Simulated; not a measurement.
# AlP (F-43m): modes against uniaxial strain along [001]

Wanted: the shifts of the zone-centre modes of AlP (F-43m) with strain.

Calculated with an electronic-structure code; DFT PBE, scalar-relativistic, plane waves, PAW; PAW set soft_1.

The database entry behind the starting cell differs from later determinations by our own check (0.1 to 0.3 % short, probably kX units), so it need not match the best structure at ambient conditions.

## Step 1: Set-up

It takes space group F-43m (No. 216, cubic). Conventional cell: a = 5.451 Å, b = 5.451 Å, c = 5.451 Å, α = 90.00°, β = 90.00°, γ = 90.00°. Nearest to Al lie 4 P at 2.36 Å. P has 4 Al at 2.36 Å nearest. Farther neighbours are not listed.

## Step 2: Relaxation

The cell and atoms are relaxed, since residual forces and stress would shift the frequencies.

File input.yaml:

```yaml
crystal:
  lattice:
    - [0.0, 2.7255, 2.7255]
    - [2.7255, 0.0, 2.7255]
    - [2.7255, 2.7255, 0.0]
  atoms:
    - { symbol: Al, position: [0.0, 0.0, 0.0] }
    - { symbol: P, position: [0.75, 0.75, 0.75] }
kpoints:
  mp_grid: { grid: [8, 8, 8] }
hamiltonian:
  xc: pbe
  pseudopotentials: { kind: paw, paw: { folder: soft_1 } }
scf:
  occupations: { method: gaussian, width: 0.02 }
output:
  forces: true
  stress: true
  eigenvalues: true
  write_density: true
  write_potential: true
  elf: true
  volumetric_format: npy
relax:
  adjacent_minimum: "off"
  f_tol: 0.005
  max_steps: 80
  cell: { stress_tol: 0.05 }
```

The run is started by

```console
$ dft run input.yaml --threads 4 --pin off --max-ram 10240MiB --backend cpu --events-out ev --progress --plain --runs-dir out
```

Numbers of over 12 decimals in the logs are rounded to 6 here.

Output:

```text
Engine: dft, aarch64-unknown-linux-gnu
Pseudopotentials: kind: paw
Pseudopotential: Al, paw, valence charge 3, recommended cutoff 420 eV (normal), soft_1/Al.paw
Pseudopotential: P, paw, valence charge 5, recommended cutoff 420 eV (normal), soft_1/P.paw
Functional definition: PBE
  parameter kappa = 0.804
  parameter beta = 0.066725
  exchange = pbe_x(kappa = kappa, mu = beta*pi^2/3)
  correlation = pbe_c(beta = beta)
Crystal: 2 atoms, lattice volume = 40.492 Å³
Basis set: ecut = 420 eV, 749 PW (Γ), exchange–correlation on 54×54×54 points (8 copies of the dense FFT grid, shifted against one another)
Bands: 8, of which v1, the nominal top of the filled ones, is band 4 counted from 1 (3 counted from 0)
Symmetry: 24 space group operations
Space group: F-43m (ITA 216), of the structure as read, at distance tolerance 3.4e-5 Å
k-points: 29 of 512 (time reversal used)
Non-local potential: Al, projectors of the file, l = 0: 2, l = 1: 2, l = 2: 1
Non-local potential: P, projectors of the file, l = 0: 2, l = 1: 2, l = 2: 1
PAW form: soft (Blöchl's): semilocal exchange-correlation on the pseudo side does not see the compensation charge
PAW one-centre angular grid: Al, 110 points (default); XC on 64 Gauss nodes
PAW one-centre angular grid: P, 110 points (default); XC on 64 Gauss nodes
Initial density: superposition of atomic densities (chi_scale 0.1, normalization cell, long waves kept (reshape's long-wave potential 0.00 eV rms))
Initial wavefunctions: pseudopotential atomic-orbital guess
Functional: x = pbe(κ = 0.804, μ = 0.219515), c = pbe(β = 0.066725)
SCF iter   1: F=—  HF=-1294.714191 eV  |F-HF|=—  |Δ(HF+E_count)|=         —  Δρ=4.50e-2  dr2=1.06e0  ethr=3.10e-3  ⟨swp⟩=6.4  Hψ=2296  notcnv=0
preconditioner: auto → none  [insulator: Δε(μ)=2.145 eV  Ē_g=10.246 eV  σ=0.020 eV  W_gap=1.00  n_scr=8 (ndim 8)  ℏωp=16.5 eV  f_vac=0.000  D(μ)=0.00/eV (n_scr^D=0)  ε∞_Penn≈3.6]
SCF iter   2: F=—  HF=-1294.450530 eV  |F-HF|=—  |Δ(HF+E_count)|=   2.64e-1  Δρ=1.90e-2  dr2=1.02e-1  ethr=3.10e-3  ⟨swp⟩=3.3  Hψ=738  notcnv=0
SCF iter   3: F=—  HF=-1294.435612 eV  |F-HF|=—  |Δ(HF+E_count)|=   1.49e-2  Δρ=6.34e-3  dr2=1.30e-2  ethr=1.28e-3  ⟨swp⟩=2.0  Hψ=327  notcnv=0
SCF iter   4: F=—  HF=-1294.434386 eV  |F-HF|=—  |Δ(HF+E_count)|=   1.23e-3  Δρ=5.01e-4  dr2=8.80e-5  ethr=1.62e-4  ⟨swp⟩=3.0  Hψ=421  notcnv=0
SCF iter   5: F=—  HF=-1294.434445 eV  |F-HF|=—  |Δ(HF+E_count)|=   5.90e-5  Δρ=6.22e-5  dr2=1.21e-6  ethr=1.10e-6  ⟨swp⟩=2.2  Hψ=337  notcnv=0
SCF iter   6: F=-1294.434446 eV  HF=-1294.434446 eV  |F-HF|=1.27e-8  |Δ(HF+E_count)|=   1.02e-6  Δρ=1.49e-5  dr2=5.23e-8  ethr=1.25e-9  ⟨swp⟩=12.0  Hψ=2008  notcnv=0
SCF 1 converged in 6 iterations: F = -1294.434446 eV  dr2 = 5.23e-8
  greatest PAW one-centre occupation: 0.774 electrons in one spin orbital (limit 2), on the P atom at site 1 (counted from 0), in its partial waves of l = 0
relax step   1: F+E_penalty+E_count = -1294.43444575 eV  Δ(F+E_penalty+E_count) = +0.000e0 eV  max|allowed force component| = 1.619e-16 eV/Å  Δτ_max = 0.0000 Å  P = +2.722 GPa  Ω = 40.492 Å³  (6 SCF iters, dr2 threshold 1.00e-7 eV, accepted)
Crystal: 2 atoms, lattice volume = 41.419 Å³
Basis set: ecut = 420 eV, 869 PW (Γ), exchange–correlation on 54×54×54 points (8 copies of the dense FFT grid, shifted against one another)
Initial density: handed on by an earlier stage of this run
Initial wavefunctions: those handed on with the density
iter 1 solved again at ethr=1.30e-5 eV; its pass at ethr=3.10e-3 eV (dr2=1.04e-3 eV) is discarded
SCF iter   1: F=—  HF=-1294.444410 eV  |F-HF|=—  |Δ(HF+E_count)|=         —  Δρ=1.23e-3  dr2=1.03e-3  ethr=1.30e-5  ⟨swp⟩=2.4  Hψ=2358  notcnv=0
preconditioner: auto → none  [insulator: Δε(μ)=1.602 eV  Ē_g=9.886 eV  σ=0.020 eV  W_gap=1.00  n_scr=8 (ndim 8)  ℏωp=16.3 eV  f_vac=0.000  D(μ)=0.00/eV (n_scr^D=0)  ε∞_Penn≈3.7]
SCF iter   2: F=—  HF=-1294.444113 eV  |F-HF|=—  |Δ(HF+E_count)|=   2.98e-4  Δρ=4.51e-4  dr2=9.49e-5  ethr=1.29e-5  ⟨swp⟩=2.1  Hψ=348  notcnv=0
SCF iter   3: F=—  HF=-1294.444113 eV  |F-HF|=—  |Δ(HF+E_count)|=   3.85e-7  Δρ=1.21e-4  dr2=8.36e-6  ethr=1.19e-6  ⟨swp⟩=2.0  Hψ=321  notcnv=0
SCF iter   4: F=—  HF=-1294.444113 eV  |F-HF|=—  |Δ(HF+E_count)|=   2.06e-7  Δρ=2.68e-5  dr2=2.18e-7  ethr=1.04e-7  ⟨swp⟩=2.4  Hψ=352  notcnv=0
SCF iter   5: F=-1294.444114 eV  HF=-1294.444114 eV  |F-HF|=2.52e-9  |Δ(HF+E_count)|=   2.27e-7  Δρ=1.99e-6  dr2=1.31e-9  ethr=2.50e-9  ⟨swp⟩=10.9  Hψ=1823  notcnv=0
SCF 2 converged in 5 iterations: F = -1294.444114 eV  dr2 = 1.31e-9
  greatest PAW one-centre occupation: 0.773 electrons in one spin orbital (limit 2), on the P atom at site 1 (counted from 0), in its partial waves of l = 0
relax step   2: F+E_penalty+E_count = -1294.44411351 eV  Δ(F+E_penalty+E_count) = -9.668e-3 eV  max|allowed force component| = 1.735e-17 eV/Å  Δτ_max = 0.0000 Å  P = +0.688 GPa  Ω = 41.419 Å³  energy of the carried Pulay correction = -8.072e-5 eV  (5 SCF iters, dr2 threshold 2.00e-7 eV, accepted)
Crystal: 2 atoms, lattice volume = 41.742 Å³
iter 1 solved again at ethr=1.49e-6 eV; its pass at ethr=3.10e-3 eV (dr2=1.19e-4 eV) is discarded
SCF iter   1: F=—  HF=-1294.444823 eV  |F-HF|=—  |Δ(HF+E_count)|=         —  Δρ=4.13e-4  dr2=1.19e-4  ethr=1.49e-6  ⟨swp⟩=2.3  Hψ=2236  notcnv=0
preconditioner: auto → none  [insulator: Δε(μ)=1.626 eV  Ē_g=9.853 eV  σ=0.020 eV  W_gap=1.00  n_scr=8 (ndim 8)  ℏωp=16.3 eV  f_vac=0.000  D(μ)=0.00/eV (n_scr^D=0)  ε∞_Penn≈3.7]
SCF iter   2: F=—  HF=-1294.444810 eV  |F-HF|=—  |Δ(HF+E_count)|=   1.30e-5  Δρ=1.52e-4  dr2=1.10e-5  ethr=1.49e-6  ⟨swp⟩=2.1  Hψ=347  notcnv=0
SCF iter   3: F=—  HF=-1294.444808 eV  |F-HF|=—  |Δ(HF+E_count)|=   2.07e-6  Δρ=4.19e-5  dr2=1.01e-6  ethr=1.37e-7  ⟨swp⟩=2.0  Hψ=320  notcnv=0
SCF iter   4: F=-1294.444808 eV  HF=-1294.444808 eV  |F-HF|=2.35e-8  |Δ(HF+E_count)|=   4.77e-8  Δρ=9.28e-6  dr2=2.64e-8  ethr=2.50e-9  ⟨swp⟩=11.2  Hψ=1855  notcnv=0
SCF 3 converged in 4 iterations: F = -1294.444808 eV  dr2 = 2.64e-8
relax step   3: F+E_penalty+E_count = -1294.44480769 eV  Δ(F+E_penalty+E_count) = -6.942e-4 eV  max|allowed force component| = 4.973e-17 eV/Å  Δτ_max = 0.0000 Å  P = +0.032 GPa  Ω = 41.742 Å³  energy of the carried Pulay correction = -1.085e-4 eV  (4 SCF iters, dr2 threshold 2.00e-7 eV, accepted)
Initial wavefunctions: pseudopotential atomic-orbital guess (no wavefunctions were taken with the density)
iter 1 solved again at ethr=4.63e-7 eV; its pass at ethr=3.10e-3 eV (dr2=3.71e-5 eV) is discarded
SCF iter   1: F=—  HF=-1294.444914 eV  |F-HF|=—  |Δ(HF+E_count)|=         —  Δρ=1.55e-5  dr2=3.60e-8  ethr=4.63e-7  ⟨swp⟩=3.4  Hψ=3065  notcnv=0
eigensolver tolerance schedule: the retry pair's looser diagonalisation over-reported the residual by 1027.46 of it (diagonalisation noise at 0.18 of the residual, at the tolerance the schedule requests for it); recorded, not acted on — ethr = c·dr2/N_el stays at c = 1.0e-1
preconditioner: auto → none  [insulator: Δε(μ)=1.631 eV  Ē_g=9.855 eV  σ=0.020 eV  W_gap=1.00  n_scr=8 (ndim 8)  ℏωp=16.3 eV  f_vac=0.000  D(μ)=0.00/eV (n_scr^D=0)  ε∞_Penn≈3.7]
SCF iter   2: F=—  HF=-1294.444935 eV  |F-HF|=—  |Δ(HF+E_count)|=   2.14e-5  Δρ=8.21e-6  dr2=9.11e-9  ethr=4.50e-10  ⟨swp⟩=2.8  Hψ=396  notcnv=0
SCF iter   3: F=—  HF=-1294.444935 eV  |F-HF|=—  |Δ(HF+E_count)|=   7.14e-8  Δρ=1.30e-6  dr2=1.23e-9  ethr=1.14e-10  ⟨swp⟩=2.0  Hψ=341  notcnv=0
SCF iter   4: F=—  HF=-1294.444935 eV  |F-HF|=—  |Δ(HF+E_count)|=  1.79e-10  Δρ=3.27e-7  dr2=4.52e-11  ethr=1.53e-11  ⟨swp⟩=2.4  Hψ=332  notcnv=0
SCF iter   5: F=-1294.444935 eV  HF=-1294.444935 eV  |F-HF|=2.50e-12  |Δ(HF+E_count)|=  2.59e-11  Δρ=6.56e-8  dr2=1.15e-12  ethr=1.00e-12  ⟨swp⟩=7.1  Hψ=1297  notcnv=0
SCF 4 converged in 5 iterations: F = -1294.444935 eV  dr2 = 1.15e-12
relax step   4: F+E_penalty+E_count = -1294.44493499 eV  Δ(F+E_penalty+E_count) = -1.273e-4 eV  max|allowed force component| = 6.823e-17 eV/Å  Δτ_max = 0.0000 Å  P = +0.038 GPa  Ω = 41.742 Å³  stress off target by 3.76e-2 GPa  SCF on the basis re-selected at this cell (its energy is not comparable with the rows above)  (5 SCF iters)
basis re-selected at this cell: Δ(F+E_penalty+E_count) = -1.273e-4 eV, ΔP = +0.006 GPa vs the last step (what re-selecting the basis moved, of the pressure what is left beyond the Pulay correction that the steps carried, after the strain that the cell walked since its last selection, with what the two solves' SCF thresholds leave and, on support functions, any second-order correction that the steps lacked; it is no m [...]
SCF converged after 5 iterations
Free energy (F): -1294.444935 eV
Harris-Foulkes:  -1294.444935 eV  (|F-HF|=2.50e-12)
Internal energy: -1294.444935 eV  (E = F + TS)
E sigma→0 (E₀):  -1294.444935 eV
Fermi energy:    5.606193 eV
--- Per-component energies (eV) ---
  E_band       = 3.294641
  E_kinetic    = 91.419732
  E_local      = -80.273956  (includes V_loc(G=0)·N_el)
  E_nonlocal   = 42.420859
  E_hartree    = 25.553964
  E_xc         = -110.616964
  E_vxc        = -90.161556  (∫ρ·V_xc dr)
  E_paw        = -1027.671054  (= ΣΔE_a)
  E_vpaw       = -11.218371  (= ΣTr[D̂ρ^β])
  E_aug_tail   = -0.000002  (compensation charges beyond the density's cutoff)
  E_ewald      = -235.277514
  E_smearing   = -0.000000  (= −TS)
  E_closure    = 0.000000  (closes the sum)
  Σ components = -1294.444935   (vs F -1294.444935, Δ=0.00e0)
--- Forces (eV/Å), atoms counted from 1 ---
  atom   1  Al    -0.00000000     0.00000000     0.00000000
  atom   2  P      0.00000000     0.00000000    -0.00000000
  max |Σ_I F_I| component: 3.93e-17 eV/Å
--- Stress (GPa, compression-positive) ---
        0.037603      -0.000000       0.000000
        0.000000       0.037603       0.000000
       -0.000000       0.000000       0.037603
  P = ⅓ Tr σ = 0.0376 GPa (0.376 kbar)
--- Band table (eV; the first three rows and the last of 29) ---
  k-point 0: bands = ["-6.5630", "4.7909", "4.7909", "4.7909", "7.8827", "9.3185", "9.3185", "9.3185"]
  k-point 1: bands = ["-6.3958", "3.5774", "4.6469", "4.6469", "8.3555", "9.5941", "9.5941", "9.7823"]
  k-point 2: bands = ["-5.9264", "1.6663", "4.3596", "4.3596", "8.0190", "9.9014", "9.9014", "11.5640"]
  k-point 28: bands = ["-4.2661", "-0.0580", "1.7185", "2.0667", "9.1071", "10.6056", "10.9127", "11.0834"]
--- Relaxed structure (3 steps of the walk, 3 accepted, 1 SCFs on fresh bases) ---
  F+E_penalty+E_count = -1294.44493499 eV   max|allowed force component| = 6.823e-17 eV/Å   (the final SCF, on the basis selected at the relaxed cell)
  cell:  # Å, volume = 41.7419 Å³
    - [0, 2.753260, 2.753260]
    - [2.753260, 0, 2.753260]
    - [2.753260, 2.753260, 0]
  atoms:
    - { symbol: Al, position: [0, 0, 0] }
    - { symbol: P, position: [0.750000, 0.750000, 0.750000] }
```

The job ended after 1.5 s (4 threads of Arm Neoverse V2, shared host; peak memory 0.3 GiB; 4.9 s of CPU time).

Step by step:

```tsv
step	energy less that of the first step (eV)	largest force component (eV/Å)	pressure (GPa)	volume (Å³)
1	0.0000	0.0000	2.72	40.49
2	-0.0097	0.0000	0.69	41.42
3	-0.0104	0.0000	0.03	41.74
4*	-0.0105	0.0000	0.04	41.74
```

Relaxation steps marked * repeat the geometry before them on a plane-wave basis chosen anew for their cell, so energy and pressure can jump there.

Forces are held to the 24 operations that the run works with; a distortion that breaks them can't arise in this run.

```tsv
conventional cell, symmetrised	before	after	change
a (Å)	5.451	5.507	+1.0 %
b (Å)	5.451	5.507	+1.0 %
c (Å)	5.451	5.507	+1.0 %
volume (Å³/atom)	20.25	20.87	+3.1 %
```

The relaxed structure:

```cif
data_structure
_symmetry_space_group_name_H-M 'P 1'
_symmetry_Int_Tables_number 1
_cell_length_a 3.8937
_cell_length_b 3.8937
_cell_length_c 3.8937
_cell_angle_alpha 60.000
_cell_angle_beta 60.000
_cell_angle_gamma 60.000
_cell_volume 41.74
loop_
_atom_site_label
_atom_site_type_symbol
_atom_site_fract_x
_atom_site_fract_y
_atom_site_fract_z
_atom_site_occupancy
Al1 Al 0.00000 0.00000 0.00000 1
P2 P 0.75000 0.75000 0.75000 1
```

Numbers from this step:

```
pressure          : 0.03760 GPa
gap on the k-mesh : 1.631 eV
volume per atom   : 20.87 Å³
```

Valence density in the ac plane of a cell with a along [110], b along [-110] and c along [001] of the cube at fractional y = 0.000, with atoms of Al and P within 0.2 Å of it. It is the smooth field of the valence electrons, not physical close to the nuclei.

Ten even steps from '0' (0.02 e/Å³) to '9' (0.74 e/Å³), each cell a mean:
```
0111111111001111111110
1110000011111100000111
2110000001121100000011
1100000000111000000001
0000000000000000000000
0000000000000000000000
0000000000000000000000
0001222100000012221000
0012566410000125664100
0025788631000257886310
0137624852101376248521
1259725973212597259732
2358989974223589899742
1246677653112466776531
0123333332001233333320
```
Columns run along a (7.8 Å), rows up along c (5.5 Å), edges of the conventional cell, whose origin can differ from the input's. Atoms in or near the plane, at fractional coordinates: Al at (0.50, 0.00), Al at (0.00, 0.00), P at (0.75, 0.25), P at (0.25, 0.25).

Electrostatic potential energy in the ac plane of a cell with a along [110], b along [-110] and c along [001] of the cube at fractional y = 0.000, with atoms of Al and P within 0.2 Å of it. With pseudopotentials it is smooth inside the atoms' cores, unlike the true potential.

Values in eV, 8 rows by 16 columns, each cell a mean:
```
 -1  -8   3   8   8   5  -5  -5  -1  -8   3   8   8   5  -5  -5
  0   4   7   8   9   8   5   1   0   4   7   8   9   8   5   1
  8   9   9   9   9   9   9   9   8   9   9   9   9   9   9   9
  9   9   9   8   8   9   9   9   9   9   9   8   8   9   9   9
  9   9   5  -3  -5   2   8   9   9   9   5  -3  -5   2   8   9
  8   6 -10 -38 -40 -22   4   8   8   6 -10 -38 -40 -22   4   8
 -4   0  -7 -32 -36 -17   1  -3  -4   0  -7 -32 -36 -17   1  -3
  4  -8   1   2   1   3  -7  -1   4  -8   1   2   1   3  -7  -1
```
Columns run along a (7.8 Å; values clipped at the 3rd and 97th percentile), rows up along c (5.5 Å), edges of the conventional cell, whose origin can differ from the input's. Atoms in or near the plane, at fractional coordinates: Al at (0.50, 0.00), Al at (0.00, 0.00), P at (0.75, 0.25), P at (0.25, 0.25).

ELF in the ac plane of a cell with a along [110], b along [-110] and c along [001] of the cube at fractional y = 0.000, with atoms of Al and P within 0.2 Å of it. It is the smooth field of the valence electrons, not physical close to the nuclei.

Ten even steps from '_' (0.01) to '@' (0.93), each cell a mean:
```
____::====--====--..______::====--====--..__
....::..........::::......::..........::::..
----::..________..::------::..________..::--
::::..____________..::::::..____________..::
..__________________....__________________..
____________________________________________
______..::----..____________..::----..______
____..--**##**==::________..--**##**==::____
__..--**##%%%%##++::____..--**##%%%%##++::__
__::++##**++++##**==..__::++##**++++##**==..
::==####--__..**%%**--::==####--__..**%%**--
--##@@@@==__..##@@%%++--##@@@@==__..##@@%%++
--##@@@@%%++**@@@@@@++--##@@@@%%++**@@@@@@++
__++@@@@@@%%%%@@@@%%::__++@@@@@@%%%%@@@@%%::
--..**%%%%####%%%%--..--..**%%%%####%%%%--..
```
Columns run along a (7.8 Å), rows up along c (5.5 Å), edges of the conventional cell, whose origin can differ from the input's. Atoms in or near the plane, at fractional coordinates: Al at (0.50, 0.00), Al at (0.00, 0.00), P at (0.75, 0.25), P at (0.25, 0.25).

In this step the volume went from 20.25 to 20.87 Å³/atom.

## Step 3: Tight relaxation

A first tight relaxation and response on 8×8×8 k points, not shown, drew a warning on the mesh, so the tight relaxation is repeated on 12×12×12 points.

File input.yaml:

```yaml
crystal:
  lattice:
    - [0.0, 2.7535785374, 2.7535785374]
    - [2.7535785374, 0.0, 2.7535785374]
    - [2.7535785374, 2.7535785374, 0.0]
  atoms:
    - { symbol: Al, position: [0.0, 0.0, 0.0] }
    - { symbol: P, position: [0.75, 0.75, 0.75] }
kpoints:
  mp_grid: { grid: [12, 12, 12] }
hamiltonian:
  xc: pbe
  pseudopotentials: { kind: paw, paw: { folder: soft_1 } }
scf:
  occupations: { method: fixed }
output:
  forces: true
  stress: true
  eigenvalues: true
relax:
  adjacent_minimum: "off"
  f_tol: 0.001
  max_steps: 60
  cell: { stress_tol: 0.01 }
```

Output:

```text
[...]
Crystal: 2 atoms, lattice volume = 41.756 Å³
Basis set: ecut = 420 eV, 869 PW (Γ), exchange–correlation on 54×54×54 points (8 copies of the dense FFT grid, shifted against one another)
Bands: 8, of which v1, the nominal top of the filled ones, is band 4 counted from 1 (3 counted from 0)
Symmetry: 24 space group operations
[...]
k-points: 72 of 1728 (time reversal used)
[...]
P = ⅓ Tr σ = 0.0055 GPa (0.055 kbar)
--- Band table (eV; the first three rows and the last of 72) ---
[...]
--- Relaxed structure (1 steps of the walk, 1 accepted, 1 SCFs on fresh bases) ---
[...]
cell:  # Å, volume = 41.7563 Å³
    - [0.0, 2.7535785374, 2.7535785374]
    - [2.7535785374, 0.0, 2.7535785374]
    - [2.7535785374, 2.7535785374, 0.0]
  atoms:
    - { symbol: Al, position: [0.0, 0.0, 0.0] }
    - { symbol: P, position: [0.750000, 0.750000, 0.750000] }
[key lines of the parts left out:]
SCF converged after 5 iterations
Free energy (F): -1294.445861 eV
Fermi energy:    4.786908 eV
```

Run time: 1.5 s. Hardware: 4 threads; peak memory 0.32 GiB.

Little changed from the start: no atom moved by 0.005 Å and no cell edge by 0.1 %.

Numbers from this step:

```
pressure          : 0.005522 GPa
gap on the k-mesh : 1.632 eV
volume per atom   : 20.88 Å³
```

The forces vanish by symmetry and the pressure is 0.006 GPa, within the tolerances set. The cell now holds 20.88 Å³/atom.

(Part 1 of 3 ends here.)

[Logs are printed without paths, hosts, clocks, repeated set-up lines and the standing remarks that a program may print on its own settings, such as how far it seeks lower states.]

[Hosts, paths, dates, database ids (printed as entryN), source tags and the programs' standing remarks are cut or masked in the printed files.]
